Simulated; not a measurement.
## AlN: convergence and level of theory in optics

Settings are changed, step by step, from a base run on AlN.

Main program and level: unnamed code; DFT, PBE, plane-wave PAW, default files, scalar-relativistic, independent-particle optical response without local fields.

## (1) The starting structure

The structure is cubic, space group F-43m (No. 216). The conventional cell has a = 4.368 Å, b = 4.368 Å, c = 4.368 Å, α = 90.00°, β = 90.00°, γ = 90.00°. Nearest to Al lie 4 N at 1.89 Å. Nearest to N lie 4 Al at 1.89 Å. Farther neighbours and most contacts between anions are not listed.

## (2) Spectrum

With the density converged, the vertical transitions are summed over the zone.

input.yaml reads:

```yaml
crystal:
  lattice:
    - [0.0, 2.1839935596, 2.1839935596]
    - [2.1839935596, 0.0, 2.1839935596]
    - [2.1839935596, 2.1839935596, 0.0]
  atoms:
    - { symbol: Al, position: [0.0, 0.0, 0.0] }
    - { symbol: "N", position: [0.25, 0.25, 0.25] }
kpoints:
  mp_grid: { grid: [9, 9, 9] }
scf:
  occupations: { method: fixed }
hamiltonian:
  xc: pbe
  pseudopotentials: { kind: paw }
output:
  optics:
    e_range: [0, 20]
    de: 0.05
    sigma: 0.1
    nscf_kmesh: { grid: [12, 12, 12] }
    bands: { spectra_wanted_up_to: 20 }
```

Started as:

```console
$ dft run input.yaml --threads 4 --pin off --max-ram 8192MiB --backend cpu --events-out ev --progress --plain --runs-dir out
```

Numbers of over 12 decimals in the logs are rounded to 6 here.

Log:

```text
[...]
Crystal: 2 atoms, lattice volume = 20.835 Å³
Basis set: ecut = 420 eV, 411 PW (Γ)
Bands: 8, of which v1, the nominal top of the filled ones, is band 4 counted from 1 (3 counted from 0)
[...]
Space group: F-43m (ITA 216), of the structure as read, at distance tolerance 2.8e-5 Å
k-points: 35 of 729 (time reversal used)
[...]
preconditioner: auto → none  [insulator: Δε(μ)=3.511 eV  Ē_g=15.405 eV  n_scr=0 (ndim 8)  ℏωp=23.0 eV  f_vac=0.000  ε∞_Penn≈3.2]
[...]
SCF 1 converged in 6 iterations: F = -924.203489 eV  dr2 = 4.26e-12
[...]
SCF converged after 6 iterations
Free energy (F): -924.203489 eV
[...]
Fermi energy:    6.970758 eV
[...]
(head of the table of spectra)
# eps_inf(xx yy zz) = 4.726490 4.726490 4.726490
# eps_inf_bands = all
# eps_inf_summed_bands(xx yy zz) = 4.692775 4.692775 4.692775
# eps_inf_completed(xx yy zz) = 4.726490 4.726490 4.726490
# k_sum = mesh_cells
# eps2_relative_error = 0.0006
# eps_inf_relative_error = 0.0038
# f_sum_n_eff(xx yy zz) = 6.264421 6.264421 6.264421 of n_electrons = 8.000000
# f_sum_n_eff_momentum_only(xx yy zz) = 6.647824 6.647824 6.647824
# n_bands = 16
# n_bands_set_by = photon_energy
# valid_up_to_ev = 30.902576
# evaluated_top_ev = 50.000000
# all_electron_strengths = true
# band_completion = completed
# lanczos_steps = 8
# wanted_up_to_ev = 20.000000
# change_inside_cells = 0.0008 (estimated)
```

Wall time 3.3 s (4 threads of Arm Neoverse V2, shared host); peak memory 0.46 GiB.

Read-outs, printed or worked out from the files:

- electronic dielectric constant ε∞, mean over x, y and z (by symmetry where fewer were run): 4.726
- absorption onset, first axis (α over 10⁴ cm⁻¹, or the direct gap if that lies higher): 4.186 eV
- main peak of Im epsilon, first axis: 7.999 eV
- least direct gap on the mesh: 4.186 eV
- bands summed: 16
- spectra valid up to: 30.90 eV
- program's estimate of the k-sum error in Im epsilon: 0.06 %
- electrons in the f-sum: 6.264

The Im ε, any direction has structure finer than the step of the table below, so its rows give means over 0.5 eV, whole bins alone (the curve runs from 0 to 20 eV). Peaks (eV: height): 8.00: 8.89, 9.85: 5.22, 11.25: 7.26, 12.75: 6.47.

The Im ε, any direction by photon energy; means over each step:

```
photon energy (eV)  Im ε, any direction
               3.5                    0
               4.0               0.0366
               4.5                0.579
               5.0                 1.19
               5.5                 2.90
               6.0                 4.13
               6.5                 5.43
               7.0                 7.36
               7.5                 7.65
               8.0                 8.19
               8.5                 4.34
               9.0                 2.87
               9.5                 4.65
              10.0                 4.70
              10.5                 4.33
              11.0                 5.86
              11.5                 5.90
              12.0                 5.70
              12.5                 5.97
              13.0                 5.19
              13.5                 3.35
              14.0                 2.96
              14.5                 2.76
              15.0                 1.88
              15.5                 1.33
              16.0                 1.12
              16.5                0.982
              17.0                0.820
              17.5                0.714
              18.0                0.567
              18.5                0.418
              19.0                0.376
              19.5                0.373
```

## (3) Static response with local fields, r2SCAN

Perturbation theory gives the static response with local fields and the functional's kernel, and it needs no empty bands.

This step: DFT, r2SCAN, plane-wave PAW, default files, scalar-relativistic, static field response by perturbation theory with local fields.

input.yaml, the sections that differ from step 2:

```yaml
hamiltonian:
  xc: r2scan
  pseudopotentials: { kind: paw }
dielectric: {}
# crystal, kpoints, scf: as in step 2
# output: removed
```

Log:

```text
[...]
Crystal: 2 atoms, lattice volume = 20.835 Å³
Basis set: ecut = 500 eV, 531 PW (Γ), exchange–correlation on 96×96×96 points (64 copies of the dense FFT grid, shifted against one another)
Bands: 8, of which v1, the nominal top of the filled ones, is band 4 counted from 1 (3 counted from 0)
[...]
k-points: 125 of 729 (irreducible under 4 space group operations, time reversal used)
[...]
SCF 1 converged in 8 iterations: F = -928.437157 eV  dr2 = 8.96e-11
[...]
DFPT response loops at Γ: preconditioner auto → none (the input reference at scf.mixing.eps_inf says where Resta's filter doesn't serve); β = 0.50; Broyden in place of MSR1
[...]
Bands: 5, of which v1, the nominal top of the filled ones, is band 4 counted from 1 (3 counted from 0)
k-points: 110 of 1000 (irreducible under 6 space group operations, time reversal used)
[...]
SCF 1 converged in 2 iterations: F = -928.436521 eV  dr2 = 8.32e-8
[...]
SCF converged after 8 iterations
Free energy (F): -928.437157 eV
[...]
Fermi energy:    6.703683 eV
[...]
ε∞ (high-frequency dielectric tensor):
[...]
solved inside a basis spanned on kpoints, on 10×10×10 k-points, its susceptibility summed on 14×14×14: ε∞ is read to err by 1.1e-2, Z* by 8.2e-3 e (field_mesh: kpoints solves on kpoints); Z* is corrected for what the basis lacks
```

Elapsed: 9.9 s, on 4 threads; peak memory 0.56 GiB.

Read-outs, printed or worked out from the files:

```
electronic dielectric constant ε∞, mean over x, y and z (by symmetry where fewer were run) : 4.254
```

ε∞ with local fields:

```
4.25 0.00 0.00
0.00 4.25 0.00
0.00 0.00 4.25
```

Diagonal elements. Born, by row:

```
atom  Z*xx (e)  Z*yy (e)  Z*zz (e)
 Al1     2.544     2.544     2.544
  N2    -2.544    -2.544    -2.544
```

The ε∞ with local fields is isotropic, 4.25.

## (4) Norm-conserving files

Norm-conserving potentials need a higher cutoff and treat the core region otherwise than PAW, so they check the potentials.

This step: DFT, PBE, plane waves, norm-conserving files, scalar-relativistic, independent-particle optical response without local fields.

input.yaml, the sections that differ from step 3:

```yaml
hamiltonian:
  xc: pbe
  pseudopotentials: { kind: nc }
output:
  optics:
    e_range: [0, 20]
    de: 0.05
    sigma: 0.1
    nscf_kmesh: { grid: [12, 12, 12] }
    bands: { spectra_wanted_up_to: 20 }
# crystal, kpoints, scf: as in step 3
# dielectric: removed
```

Log:

```text
[...]
Crystal: 2 atoms, lattice volume = 20.835 Å³
Basis set: ecut = 1240 eV, 2085 PW (Γ)
Bands: 8, of which v1, the nominal top of the filled ones, is band 4 counted from 1 (3 counted from 0)
[...]
k-points: 35 of 729 (time reversal used)
[...]
SCF 1 converged in 7 iterations: F = -464.517823 eV  dr2 = 2.41e-10
[...]
SCF converged after 7 iterations
Free energy (F): -464.517823 eV
[...]
Fermi energy:    6.949322 eV
[...]
(head of the table of spectra)
# eps_inf(xx yy zz) = 4.718258 4.718258 4.718258
# eps_inf_bands = all
# eps_inf_summed_bands(xx yy zz) = 4.687009 4.687009 4.687009
# eps_inf_completed(xx yy zz) = 4.718258 4.718258 4.718258
# k_sum = mesh_cells
# eps2_relative_error = 0.0007
# eps_inf_relative_error = 0.0038
# f_sum_n_eff(xx yy zz) = 6.205249 6.205249 6.205249 of n_electrons = 8.000000
# f_sum_n_eff_momentum_only(xx yy zz) = 7.085874 7.085874 7.085874
# n_bands = 16
# n_bands_set_by = photon_energy
# valid_up_to_ev = 30.877589
# evaluated_top_ev = 50.100000
# band_completion = completed
# lanczos_steps = 13
# wanted_up_to_ev = 20.000000
# change_inside_cells = 0.0008 (estimated)
```

Wall time 5 s (4 threads); peak memory 0.5 GiB.

Read-outs, printed or worked out from the files:

* electronic dielectric constant ε∞, mean over x, y and z (by symmetry where fewer were run): 4.718
* absorption onset, first axis (α over 10⁴ cm⁻¹, or the direct gap if that lies higher): 4.187 eV
* main peak of Im epsilon, first axis: 8.000 eV
* least direct gap on the mesh: 4.187 eV
* spectra valid up to: 30.88 eV
* program's estimate of the k-sum error in Im epsilon: 0.07 %
* electrons in the f-sum: 6.205

The Im ε has structure finer than the step of the table below, so its rows give means over 0.5 eV, whole bins alone (the curve runs from 0 to 20 eV). Peaks (eV: height): base run 8.00: 8.89, 9.85: 5.22, 11.25: 7.26, 12.75: 6.47; norm-conserving files 8.00: 8.88, 9.85: 5.22, 11.25: 7.26, 12.70: 6.52.

The runs together. Im ε against photon energy; means over each step:

```
photon energy (eV)  base run  norm-conserving files
               3.5         0                      0
               4.0    0.0366                 0.0362
               4.5     0.579                  0.577
               5.0      1.19                   1.19
               5.5      2.90                   2.91
               6.0      4.13                   4.14
               6.5      5.43                   5.44
               7.0      7.36                   7.38
               7.5      7.65                   7.68
               8.0      8.19                   8.21
               8.5      4.34                   4.32
               9.0      2.87                   2.87
               9.5      4.65                   4.67
              10.0      4.70                   4.70
              10.5      4.33                   4.35
              11.0      5.86                   5.87
              11.5      5.90                   5.84
              12.0      5.70                   5.68
              12.5      5.97                   6.01
              13.0      5.19                   5.09
              13.5      3.35                   3.30
              14.0      2.96                   2.90
              14.5      2.76                   2.72
              15.0      1.88                   1.86
              15.5      1.33                   1.32
              16.0      1.12                   1.11
              16.5     0.982                  0.965
              17.0     0.820                  0.814
              17.5     0.714                  0.711
              18.0     0.567                  0.569
              18.5     0.418                  0.418
              19.0     0.376                  0.371
              19.5     0.373                  0.369
```

ε∞ hardly moves (4.726 to 4.718), the least direct gap stays at 4.19 eV, the onset stays at 4.19 eV and the main peak stays at 8.00 eV, at 1.5 times the base run's time.

## (5) Summary of results

```json
{
  "electronic dielectric constant ε∞, mean over x, y and z (by symmetry where fewer were run) (independent particles)": "4.73",
  "absorption onset, first axis (α over 10⁴ cm⁻¹, or the direct gap if that lies higher)": "4.19 eV",
  "main peak of Im epsilon, first axis": "8.00 eV",
  "electronic dielectric constant ε∞, mean over x, y and z (by symmetry where fewer were run) (static response with local fields, r2SCAN)": "4.25"
}
```

What this shows: ε∞ changes by under 1 % in “norm-conserving files”. Absorption passes 10⁴ cm⁻¹ from the direct gap on, 4.19 eV, in the ultraviolet, so the visible is passed. In the base spectrum excitons and phonon-assisted transitions are missing, and so are local fields; PBE gaps are as a rule too small, which pulls the onset down and ε∞ up. In the base run ε includes the program's bounded estimate of what the bands above those summed add.

[Logs are printed without paths, hosts, clocks, repeated set-up lines and the standing remarks that a program may print on its own settings, such as how far it seeks lower states.]

[Hosts, paths, dates, database ids (printed as entryN), source tags and the programs' standing remarks are cut or masked in the printed files.]
